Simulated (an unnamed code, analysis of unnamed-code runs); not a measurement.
Entries from a set of simulations; values are calculated unless marked as measured.

**Migration in AlH3 (Fd-3m): H_i by the interstitialcy path, charge −1**

The cell holds 65 atoms: 16 Al and 49 H. Cell: a = 9.021 Å, b = 9.021 Å, c = 9.021 Å, α = 90.0°, β = 90.0°, γ = 90.0°. It derives from AlH3 (space group Fd-3m). Nearest the centre at fractional (0.840, 0.840, 0.938): H65 at 0.62 Å, Al4 at 2.00 Å, Al8 at 2.01 Å, H60 at 2.09 Å, H30 at 2.10 Å, H39 at 2.10 Å, H52 at 2.10 Å, H44 at 2.61 Å. The cell carries charge −1.

| Quantity | Value |
| --- | --- |
| method | plane-wave PAW DFT, PBEsol; relaxation of all atoms of a defect supercell at fixed charge in a uniform background (and 1 further level or step) |
| program | unnamed code |
| settings of one run | cutoff 420 eV, 1×1×1 k-mesh, hop length ideal 2.30141 Å |
| cost | 3 runs, 4.1 min in all on 4 threads of Arm Neoverse V1, shared host (the runs of this entry) |
| notes | In doubt: the saddle or end points were not verified (in some of the runs), which bears on barriers. The cell carries charge −1 in a uniform background. One k-point samples the zone, so gaps and level spacings can miss the band edges. |
| end less start | 0.00 eV |
| hop length | 1.18 Å |
| band iterations, as the log counts them | 25 |

No image lies above both ends, but image 3 lies 0.06 eV below the lower one: there is a well between them, so the ends are at best shallow places at this charge, and the atom must climb 0.06 eV out of the well to reach the higher end. An image lies below both ends: the band found a lower structure than either end point, so the ends aren't the ground state.

[Hosts, paths, dates, database ids (printed as entryN), source tags and the programs' standing remarks are cut or masked in the printed files.]
